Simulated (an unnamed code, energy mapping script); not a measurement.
# EuCd2As2: exchange couplings from total energies, part 2 of 2

How strongly do the moments of EuCd2As2 couple under PBEsol+U (3 eV)? The plan is to run several orders and fit a Heisenberg model.

PBEsol with U = 3 eV on Eu f, ortho-atomic projectors; plane waves, U on orthogonalised atomic orbitals unless named otherwise, collinear spin, no spin–orbit coupling.

So far. Step 3 (Parallel start in cell A (10 atoms)): The run ends ferromagnetic. Step 4 (Run 2 (compensated +−; cell A, 10 atoms)): The run ends antiferromagnetic, 7.32 meV a magnetic atom above the parallel order of its cell (energies taken at zero occupation width, not the printed F).

**5. Run 3 (parallel; cell B, 10 atoms)**

A new cell needs its own zero of energy.

This run holds the same structure in another cell (b 7.278 → 7.743 Å, c 7.743 → 8.541 Å, α 90.0 → 117.0°, β 90.0 → 105.2°).

Contents of input.yaml:

```yaml
crystal:
  lattice:
    - [-4.470369844, 0.0, 0.0]
    - [0.0, 7.742907698, 0.0]
    - [2.235184922, -3.871453849, -7.27756699]
  atoms:
    - { symbol: Eu, position: [0.0, 0.0, 0.0], spin: 7.0 }
    - { symbol: Eu, position: [0.5, 0.5, 0.0], spin: 7.0 }
    - { symbol: Cd, position: [0.31737875, 0.984045416, 0.6347575] }
    - { symbol: Cd, position: [0.81737875, 0.484045417, 0.6347575] }
    - { symbol: Cd, position: [0.68262125, 0.015954584, 0.3652425] }
    - { symbol: Cd, position: [0.18262125, 0.515954583, 0.3652425] }
    - { symbol: As, position: [0.122131024, 0.788797692, 0.24426205] }
    - { symbol: As, position: [0.622131025, 0.288797692, 0.24426205] }
    - { symbol: As, position: [0.877868975, 0.211202308, 0.75573795] }
    - { symbol: As, position: [0.377868975, 0.711202308, 0.75573795] }
magnetization:
  spin_polarized: true
kpoints:
  mp_grid: { grid: [6, 4, 6] }
hamiltonian:
  xc: pbesol
  hubbard:
    sites:
      - { species: Eu, l: f, u_eff: 3.0 }
      - { site: 0, l: f, u_eff: 3.0, starting_ns: [{ spin: up, occupation_matrix: eu1_major }, { spin: down, occupation_matrix: eu1_minor }] }
      - { site: 1, l: f, u_eff: 3.0, starting_ns: [{ spin: up, occupation_matrix: eu1_major }, { spin: down, occupation_matrix: eu1_minor }] }
    projectors: ortho-atomic
    occupation_matrices:
      eu1_major:
        matrix:
          - [0.992, 0.0, 0.0, 0.0, 0.0, 0.0, 0.004]
          - [0.0, 0.99, 0.0, 0.0, -0.004, 0.0, 0.0]
          - [0.0, 0.0, 0.99, -0.004, 0.0, 0.0, 0.0]
          - [0.0, 0.0, -0.004, 0.986, 0.0, 0.0, 0.0]
          - [0.0, -0.004, 0.0, 0.0, 0.986, 0.0, 0.0]
          - [0.0, 0.0, 0.0, 0.0, 0.0, 0.993, 0.0]
          - [0.004, 0.0, 0.0, 0.0, 0.0, 0.0, 0.984]
      eu1_minor:
        matrix:
          - [0.002, 0.0, 0.0, 0.0, 0.0, 0.0, -0.001]
          - [0.0, 0.002, 0.0, 0.0, 0.0, 0.0, 0.0]
          - [0.0, 0.0, 0.002, 0.0, 0.0, 0.0, 0.0]
          - [0.0, 0.0, 0.0, 0.003, 0.0, 0.0, 0.0]
          - [0.0, 0.0, 0.0, 0.0, 0.003, 0.0, 0.0]
          - [0.0, 0.0, 0.0, 0.0, 0.0, 0.001, 0.0]
          - [-0.001, 0.0, 0.0, 0.0, 0.0, 0.0, 0.002]
scf:
  occupations: { method: fermi_dirac, width: 0.1 }
output:
  eigenvalues: true
```

Started as:

```sh
$ dft run input.yaml --threads 4 --pin off --max-ram 8192MiB --backend cpu --events-out ev --progress --plain --runs-dir out
```

Numbers of over 12 decimals in the logs are rounded to 6 here.

Log:

```text
[...]
Crystal: 10 atoms, lattice volume = 251.903 Å³
Basis set: ecut = 420 eV, 4947 PW (Γ)
Bands: 113, of which v1, the nominal top of the filled ones, is band 87 counted from 1 (86 counted from 0)
Symmetry: 8 space group operations
[...]
k-points: 47 of 144
[...]
Starting moments: Σ|m| = 14 μB on 2 of 10 sites
[...]
k-point 1 ↑: bands = [... 83 lower, 10.4985, 10.4987, 10.5152, 10.5186, 10.5341, 10.5560, 10.6951, 10.7288, ... 22 higher]
  k-point 2 ↑: bands = [... 83 lower, 10.4992, 10.4994, 10.5111, 10.5182, 10.5220, 10.5560, 10.5936, 10.6013, ... 22 higher]
  k-point 46 ↓: bands = [... 83 lower, 13.1513, 13.3080, 13.9725, 14.0548, 14.5235, 15.3080, 15.6882, 16.0776, ... 22 higher]
Occupation matrices written to <dir>
[key lines of the parts left out:]
SCF converged after 19 iterations
Magnetization: 13.9487 μB (93.9744 up, 80.0256 down)
Free energy (F): -69323.077766 eV
Fermi energy:    11.367480 eV
```

Wall time 64 s (4 threads of Arm Neoverse V2, shared host); peak memory 2.4 GiB.

The run ends ferromagnetic. For each magnetic atom its energy differs from the parallel run of the first cell by 0.01 meV, an error that one common reference would have brought in.

**6. Run 4 (compensated +−; cell B, 10 atoms)**

This order reverses 4 of the 6 neighbours at 4.47 Å and 2 of the 2 neighbours at 7.28 Å, counted for an average magnetic atom.

input.yaml, as its differences from that of step 5:

```diff
@@ -7,3 +7,3 @@
     - { symbol: Eu, position: [0.0, 0.0, 0.0], spin: 7.0 }
-    - { symbol: Eu, position: [0.5, 0.5, 0.0], spin: 7.0 }
+    - { symbol: Eu, position: [0.5, 0.5, 0.0], spin: -7.0 }
     - { symbol: Cd, position: [0.31737875, 0.984045416, 0.6347575] }
@@ -26,3 +26,3 @@
       - { site: 0, l: f, u_eff: 3.0, starting_ns: [{ spin: up, occupation_matrix: eu1_major }, { spin: down, occupation_matrix: eu1_minor }] }
-      - { site: 1, l: f, u_eff: 3.0, starting_ns: [{ spin: up, occupation_matrix: eu1_major }, { spin: down, occupation_matrix: eu1_minor }] }
+      - { site: 1, l: f, u_eff: 3.0, starting_ns: [{ spin: up, occupation_matrix: eu1_minor }, { spin: down, occupation_matrix: eu1_major }] }
     projectors: ortho-atomic
```

Log:

```text
[...]
Crystal: 10 atoms, lattice volume = 251.903 Å³
Basis set: ecut = 420 eV, 4947 PW (Γ)
Bands: 113, of which v1, the nominal top of the filled ones, is band 87 counted from 1 (86 counted from 0)
Symmetry: 4 space group operations
[...]
k-points: 47 of 144
[...]
Starting moments: Σ|m| = 14 μB on 2 of 10 sites
[...]
k-point 1 ↑: bands = [... 83 lower, 10.6421, 10.7087, 11.1444, 11.1624, 11.3703, 12.0486, 12.1024, 12.7212, ... 22 higher]
  k-point 2 ↑: bands = [... 83 lower, 10.5912, 10.6039, 10.9545, 10.9684, 11.3415, 11.9327, 12.4562, 13.0811, ... 22 higher]
  k-point 46 ↓: bands = [... 83 lower, 10.5755, 10.6121, 10.6406, 10.6688, 11.9254, 12.1133, 12.7163, 13.0875, ... 22 higher]
Occupation matrices written to <dir>
[key lines of the parts left out:]
SCF converged after 19 iterations
Magnetization: 0.0000 μB (87.0000 up, 87.0000 down)
Free energy (F): -69323.065200 eV
Fermi energy:    11.333339 eV
```

The job ended after 64 s (4 threads; peak memory 2.4 GiB; 4.2 min of CPU time).

The run ends antiferromagnetic, 7.09 meV a magnetic atom above the parallel order of its cell (energies taken at zero occupation width, not the printed F).

**7. Order 5: parallel, cell C of 10 atoms**

The parallel order again, as the reference for this cell.

This run holds the same structure in another cell (b 7.743 → 4.470 Å, c 8.541 → 14.555 Å, α 117.0 → 90.0°, β 105.2 → 90.0°, γ 90.0 → 120.0°).

Contents of input.yaml:

```yaml
crystal:
  lattice:
    - [4.470369844, 0.0, 0.0]
    - [-2.235184922, 3.871453849, 0.0]
    - [0.0, 0.0, 14.55513398]
  atoms:
    - { symbol: Eu, position: [0.0, 0.0, 0.0], spin: 7.0 }
    - { symbol: Eu, position: [0.0, 0.0, 0.5], spin: 7.0 }
    - { symbol: Cd, position: [0.666666667, 0.333333333, 0.18262125] }
    - { symbol: Cd, position: [0.666666667, 0.333333333, 0.68262125] }
    - { symbol: Cd, position: [0.333333333, 0.666666667, 0.31737875] }
    - { symbol: Cd, position: [0.333333333, 0.666666667, 0.81737875] }
    - { symbol: As, position: [0.666666667, 0.333333333, 0.377868975] }
    - { symbol: As, position: [0.666666667, 0.333333333, 0.877868975] }
    - { symbol: As, position: [0.333333333, 0.666666667, 0.122131025] }
    - { symbol: As, position: [0.333333333, 0.666666667, 0.622131025] }
magnetization:
  spin_polarized: true
kpoints:
  mp_grid: { grid: [7, 7, 2] }
hamiltonian:
  xc: pbesol
  hubbard:
    sites:
      - { species: Eu, l: f, u_eff: 3.0 }
      - { site: 0, l: f, u_eff: 3.0, starting_ns: [{ spin: up, occupation_matrix: eu1_major }, { spin: down, occupation_matrix: eu1_minor }] }
      - { site: 1, l: f, u_eff: 3.0, starting_ns: [{ spin: up, occupation_matrix: eu1_major }, { spin: down, occupation_matrix: eu1_minor }] }
    projectors: ortho-atomic
    occupation_matrices:
      eu1_major:
        matrix:
          - [0.992, 0.0, 0.0, 0.0, 0.0, 0.0, 0.004]
          - [0.0, 0.99, 0.0, 0.0, -0.004, 0.0, 0.0]
          - [0.0, 0.0, 0.99, -0.004, 0.0, 0.0, 0.0]
          - [0.0, 0.0, -0.004, 0.986, 0.0, 0.0, 0.0]
          - [0.0, -0.004, 0.0, 0.0, 0.986, 0.0, 0.0]
          - [0.0, 0.0, 0.0, 0.0, 0.0, 0.993, 0.0]
          - [0.004, 0.0, 0.0, 0.0, 0.0, 0.0, 0.984]
      eu1_minor:
        matrix:
          - [0.002, 0.0, 0.0, 0.0, 0.0, 0.0, -0.001]
          - [0.0, 0.002, 0.0, 0.0, 0.0, 0.0, 0.0]
          - [0.0, 0.0, 0.002, 0.0, 0.0, 0.0, 0.0]
          - [0.0, 0.0, 0.0, 0.003, 0.0, 0.0, 0.0]
          - [0.0, 0.0, 0.0, 0.0, 0.003, 0.0, 0.0]
          - [0.0, 0.0, 0.0, 0.0, 0.0, 0.001, 0.0]
          - [-0.001, 0.0, 0.0, 0.0, 0.0, 0.0, 0.002]
scf:
  occupations: { method: fermi_dirac, width: 0.1 }
output:
  eigenvalues: true
```

Log:

```text
[...]
Crystal: 10 atoms, lattice volume = 251.903 Å³
Basis set: ecut = 420 eV, 4975 PW (Γ)
Bands: 113, of which v1, the nominal top of the filled ones, is band 87 counted from 1 (86 counted from 0)
Symmetry: 24 space group operations
[...]
k-points: 16 of 98
[...]
Starting moments: Σ|m| = 14 μB on 2 of 10 sites
[...]
k-point 1 ↑: bands = [... 83 lower, 10.4985, 10.4985, 10.4985, 10.5553, 10.5553, 10.6371, 10.6371, 11.2276, ... 22 higher]
  k-point 2 ↑: bands = [... 83 lower, 10.5014, 10.5027, 10.5098, 10.5624, 10.5672, 10.6037, 10.6334, 10.6588, ... 22 higher]
  k-point 15 ↓: bands = [... 83 lower, 13.4918, 14.3105, 14.3105, 14.7005, 14.7005, 15.1420, 15.1420, 15.4583, ... 22 higher]
Occupation matrices written to <dir>
[key lines of the parts left out:]
SCF converged after 19 iterations
Magnetization: 13.9503 μB (93.9751 up, 80.0249 down)
Free energy (F): -69323.074917 eV
Fermi energy:    11.358788 eV
```

Elapsed: 23 s, on 4 threads; peak memory 1.4 GiB; 88 s of CPU time.

The run ends ferromagnetic. For each magnetic atom its energy differs from the parallel run of the first cell by 1.55 meV, an error that one common reference would have brought in.

**8. Run 6 (compensated +−; cell C, 10 atoms)**

This order reverses 0 of the 6 neighbours at 4.47 Å and 2 of the 2 neighbours at 7.28 Å, counted for an average magnetic atom.

input.yaml, as its differences from that of step 7:

```diff
@@ -7,3 +7,3 @@
     - { symbol: Eu, position: [0.0, 0.0, 0.0], spin: 7.0 }
-    - { symbol: Eu, position: [0.0, 0.0, 0.5], spin: 7.0 }
+    - { symbol: Eu, position: [0.0, 0.0, 0.5], spin: -7.0 }
     - { symbol: Cd, position: [0.666666667, 0.333333333, 0.18262125] }
@@ -26,3 +26,3 @@
       - { site: 0, l: f, u_eff: 3.0, starting_ns: [{ spin: up, occupation_matrix: eu1_major }, { spin: down, occupation_matrix: eu1_minor }] }
-      - { site: 1, l: f, u_eff: 3.0, starting_ns: [{ spin: up, occupation_matrix: eu1_major }, { spin: down, occupation_matrix: eu1_minor }] }
+      - { site: 1, l: f, u_eff: 3.0, starting_ns: [{ spin: up, occupation_matrix: eu1_minor }, { spin: down, occupation_matrix: eu1_major }] }
     projectors: ortho-atomic
```

Log:

```text
[...]
Crystal: 10 atoms, lattice volume = 251.903 Å³
Basis set: ecut = 420 eV, 4975 PW (Γ)
Bands: 113, of which v1, the nominal top of the filled ones, is band 87 counted from 1 (86 counted from 0)
Symmetry: 12 space group operations
[...]
k-points: 16 of 98
[...]
Starting moments: Σ|m| = 14 μB on 2 of 10 sites
[...]
k-point 1 ↑: bands = [... 83 lower, 10.6750, 10.6750, 11.2379, 11.2379, 11.2789, 11.4403, 12.3016, 12.3051, ... 22 higher]
  k-point 2 ↑: bands = [... 83 lower, 10.5792, 10.6551, 10.9868, 10.9955, 12.0243, 12.2586, 12.3763, 12.9545, ... 22 higher]
  k-point 15 ↓: bands = [... 83 lower, 10.5218, 10.5402, 10.5633, 10.5778, 13.0990, 13.1131, 13.3164, 13.4161, ... 22 higher]
Occupation matrices written to <dir>
[key lines of the parts left out:]
SCF converged after 18 iterations
Magnetization: 0.0000 μB (87.0000 up, 87.0000 down)
Free energy (F): -69323.071615 eV
Fermi energy:    11.347245 eV
```

Elapsed: 12 s, on 4 threads; peak memory 1.4 GiB; 47 s of CPU time.

The run ends antiferromagnetic, 2.01 meV a magnetic atom above the parallel order of its cell (energies taken at zero occupation width, not the printed F).

**9. Parallel start in cell D (15 atoms)**

The parallel order again, as the reference for this cell.

Contents of input.yaml:

```yaml
crystal:
  lattice:
    - [-4.470369844, 0.0, 0.0]
    - [0.0, 0.0, -7.27756699]
    - [2.235184922, -11.614361547, 0.0]
  atoms:
    - { symbol: Eu, position: [0.333333333, 0.0, 0.666666667], spin: 7.0 }
    - { symbol: Eu, position: [0.666666667, 0.0, 0.333333333], spin: 7.0 }
    - { symbol: Eu, position: [0.0, 0.0, 0.0], spin: 7.0 }
    - { symbol: Cd, position: [0.777777777, 0.6347575, 0.555555556] }
    - { symbol: Cd, position: [0.111111111, 0.6347575, 0.222222222] }
    - { symbol: Cd, position: [0.444444444, 0.6347575, 0.888888889] }
    - { symbol: Cd, position: [0.222222223, 0.3652425, 0.444444444] }
    - { symbol: Cd, position: [0.555555556, 0.3652425, 0.111111111] }
    - { symbol: Cd, position: [0.888888889, 0.3652425, 0.777777778] }
    - { symbol: As, position: [0.777777777, 0.24426205, 0.555555556] }
    - { symbol: As, position: [0.111111111, 0.24426205, 0.222222222] }
    - { symbol: As, position: [0.444444444, 0.24426205, 0.888888889] }
    - { symbol: As, position: [0.222222223, 0.75573795, 0.444444444] }
    - { symbol: As, position: [0.555555556, 0.75573795, 0.111111111] }
    - { symbol: As, position: [0.888888889, 0.75573795, 0.777777778] }
magnetization:
  spin_polarized: true
kpoints:
  mp_grid: { grid: [6, 4, 6] }
hamiltonian:
  xc: pbesol
  hubbard:
    sites:
      - { species: Eu, l: f, u_eff: 3.0 }
      - { site: 0, l: f, u_eff: 3.0, starting_ns: [{ spin: up, occupation_matrix: eu1_major }, { spin: down, occupation_matrix: eu1_minor }] }
      - { site: 1, l: f, u_eff: 3.0, starting_ns: [{ spin: up, occupation_matrix: eu1_major }, { spin: down, occupation_matrix: eu1_minor }] }
      - { site: 2, l: f, u_eff: 3.0, starting_ns: [{ spin: up, occupation_matrix: eu1_major }, { spin: down, occupation_matrix: eu1_minor }] }
    projectors: ortho-atomic
    occupation_matrices:
      eu1_major:
        matrix:
          - [0.992, 0.0, 0.0, 0.0, 0.0, 0.0, 0.004]
          - [0.0, 0.99, 0.0, 0.0, -0.004, 0.0, 0.0]
          - [0.0, 0.0, 0.99, -0.004, 0.0, 0.0, 0.0]
          - [0.0, 0.0, -0.004, 0.986, 0.0, 0.0, 0.0]
          - [0.0, -0.004, 0.0, 0.0, 0.986, 0.0, 0.0]
          - [0.0, 0.0, 0.0, 0.0, 0.0, 0.993, 0.0]
          - [0.004, 0.0, 0.0, 0.0, 0.0, 0.0, 0.984]
      eu1_minor:
        matrix:
          - [0.002, 0.0, 0.0, 0.0, 0.0, 0.0, -0.001]
          - [0.0, 0.002, 0.0, 0.0, 0.0, 0.0, 0.0]
          - [0.0, 0.0, 0.002, 0.0, 0.0, 0.0, 0.0]
          - [0.0, 0.0, 0.0, 0.003, 0.0, 0.0, 0.0]
          - [0.0, 0.0, 0.0, 0.0, 0.003, 0.0, 0.0]
          - [0.0, 0.0, 0.0, 0.0, 0.0, 0.001, 0.0]
          - [-0.001, 0.0, 0.0, 0.0, 0.0, 0.0, 0.002]
scf:
  occupations: { method: fermi_dirac, width: 0.1 }
output:
  eigenvalues: true
```

Log:

```text
[...]
Crystal: 15 atoms, lattice volume = 377.855 Å³
Basis set: ecut = 420 eV, 7421 PW (Γ)
Bands: 170, of which v1, the nominal top of the filled ones, is band 131 counted from 1 (130 counted from 0)
Symmetry: 12 space group operations
[...]
k-points: 47 of 144
[...]
Starting moments: Σ|m| = 21 μB on 3 of 15 sites
[...]
k-point 1 ↑: bands = [... 127 lower, 10.5177, 10.5217, 10.5302, 10.5430, 10.5608, 10.5714, 10.5737, 10.6111, ... 35 higher]
  k-point 2 ↑: bands = [... 127 lower, 10.5161, 10.5194, 10.5310, 10.5334, 10.5746, 10.5806, 10.5959, 10.5961, ... 35 higher]
  k-point 46 ↓: bands = [... 127 lower, 13.3510, 13.5538, 13.6406, 14.1813, 14.4845, 14.9509, 15.1252, 15.2702, ... 35 higher]
Occupation matrices written to <dir>
[key lines of the parts left out:]
SCF converged after 20 iterations
Magnetization: 20.9476 μB (140.9738 up, 120.0262 down)
Free energy (F): -103984.616948 eV
Fermi energy:    11.414844 eV
```

Wall time 3.6 min (4 threads); peak memory 5.1 GiB; 14 min of CPU time.

The run ends ferromagnetic. For each magnetic atom its energy differs from the parallel run of the first cell by -1.16 meV, an error that one common reference would have brought in.

**10. Order 8: uncompensated ++−, cell D of 15 atoms**

This order reverses 2.67 of the 6 neighbours at 4.47 Å and 0 of the 2 neighbours at 7.28 Å, counted for an average magnetic atom.

input.yaml, as its differences from that of step 9:

```diff
@@ -8,3 +8,3 @@
     - { symbol: Eu, position: [0.666666667, 0.0, 0.333333333], spin: 7.0 }
-    - { symbol: Eu, position: [0.0, 0.0, 0.0], spin: 7.0 }
+    - { symbol: Eu, position: [0.0, 0.0, 0.0], spin: -7.0 }
     - { symbol: Cd, position: [0.777777777, 0.6347575, 0.555555556] }
@@ -32,3 +32,3 @@
       - { site: 1, l: f, u_eff: 3.0, starting_ns: [{ spin: up, occupation_matrix: eu1_major }, { spin: down, occupation_matrix: eu1_minor }] }
-      - { site: 2, l: f, u_eff: 3.0, starting_ns: [{ spin: up, occupation_matrix: eu1_major }, { spin: down, occupation_matrix: eu1_minor }] }
+      - { site: 2, l: f, u_eff: 3.0, starting_ns: [{ spin: up, occupation_matrix: eu1_minor }, { spin: down, occupation_matrix: eu1_major }] }
     projectors: ortho-atomic
```

Log:

```text
[...]
Crystal: 15 atoms, lattice volume = 377.855 Å³
Basis set: ecut = 420 eV, 7421 PW (Γ)
Bands: 170, of which v1, the nominal top of the filled ones, is band 131 counted from 1 (130 counted from 0)
Symmetry: 4 space group operations
[...]
k-points: 47 of 144
[...]
Starting moments: Σ|m| = 21 μB on 3 of 15 sites
[...]
k-point 1 ↑: bands = [... 127 lower, 10.5792, 10.5862, 10.6750, 10.7177, 10.8358, 11.2679, 11.3147, 11.6038, ... 35 higher]
  k-point 2 ↑: bands = [... 127 lower, 10.5889, 10.5932, 10.6901, 10.7461, 10.7603, 11.1182, 11.1807, 11.8220, ... 35 higher]
  k-point 46 ↓: bands = [... 127 lower, 12.2454, 12.3805, 12.8155, 12.8474, 12.9281, 13.0533, 13.1850, 13.2859, ... 35 higher]
Occupation matrices written to <dir>
[key lines of the parts left out:]
SCF converged after 20 iterations
Magnetization: 6.9778 μB (133.9889 up, 127.0111 down)
Free energy (F): -103984.603972 eV
Fermi energy:    11.383809 eV
```

Wall time 3.1 min (4 threads); peak memory 4.9 GiB.

The run ends ferrimagnetic, 4.64 meV a magnetic atom above the parallel order of its cell (energies taken at zero occupation width, not the printed F).

**11. From energies to couplings**

Each energy difference is a sum of couplings weighted by the pairs that the order reverses. A few near shells are fitted to the differences by least squares. Energies are those extrapolated to zero occupation width, not the free energies F.

Energies from the parallel order of the same cell:

| order | atoms | energy (meV a magnetic atom) | moments (μB) | moments kept as typed | opposed neighbours at 4.47, 7.28 Å |
| --- | --- | --- | --- | --- | --- |
| parallel in cell A | 10 | 0.00 | 6.87 | yes | 0, 0 |
| compensated +− in cell A | 10 | 7.32 | 6.87 | yes | 4, 0 |
| parallel in cell B | 10 | 0.00 | 6.87 | yes | 0, 0 |
| compensated +− in cell B | 10 | 7.09 | 6.87 | yes | 4, 2 |
| parallel in cell C | 10 | 0.00 | 6.87 | yes | 0, 0 |
| compensated +− in cell C | 10 | 2.01 | 6.87 | yes | 0, 2 |
| parallel in cell D | 15 | 0.00 | 6.87 | yes | 0, 0 |
| uncompensated ++− in cell D | 15 | 4.64 | 6.87 | yes | 2.67, 0 |

Couplings from the energies, with E = −Σ J e·e over ordered pairs:

| pair | distance (Å) | neighbours | J (meV) |
| --- | --- | --- | --- |
| Eu–Eu | 4.47 | 6 | 0.833 |
| Eu–Eu | 7.28 | 2 | 0.305 |

Adding the shell at 7.74 Å gives 0.72, 0.32 and 0.097 meV.

Limits of this fit: it misses the energies by up to 0.79 meV, so no temperature is drawn; the parallel runs differ by 2.7 meV between cells, so mesh or basis is not converged.

**12. Against another level**

The first set of orders, under PBEsol+U (1.5 eV), took 39 min of CPU time summed over its finished orders (seed run apart), these 42 min.

| quantity | this set | first set |
| --- | --- | --- |
| J at 4.47 Å, meV | 0.833 | 1.12 |
| J at 7.28 Å, meV | 0.305 | 0.383 |

The coupling that led in the first set goes from 1.12 to 0.833 meV.

**13. Outcome**

```yaml
lowest_order_tried: parallel
largest_fitted_value_eu_eu_at_4p47_a: 0.833 meV
```

Of the orders tried, EuCd2As2 prefers parallel moments under PBEsol+U (3 eV). The coupling at 4.47 Å is 0.74 times that of the first set, at 1.1 times the CPU time. The largest fitted coupling is the Eu–Eu pair at 4.47 Å, ferromagnetic at 0.83 meV. The orders also reverse pairs at 7.74, 8.54 and 8.94 Å, which are not fitted, so the fitted values hold their part too. With 4 differences for 2 couplings the fit misses by 0.79 meV at most, which is not small: farther shells, terms beyond the Heisenberg form or the mesh can cause that. Moments change by under 0.1 % against the parallel run of the same cell, so their size stays put. The fit is in doubt: the parallel runs differ by 2.7 meV between cells, so mesh or basis is not converged. The couplings are then rough, the small ones most of all.

[Logs and program files are shortened in this print: banners, set-up blocks, solver, clock and traceback lines can be left out without a mark of their own.]

[Logs are printed without paths, hosts, clocks, repeated set-up lines and the standing remarks that a program may print on its own settings, such as how far it seeks lower states.]

[Hosts, paths, dates, database ids (printed as entryN), source tags and the programs' standing remarks are cut or masked in the printed files.]

[Where a cell is said to come from a database of computed structures, the database is the Materials Project.]
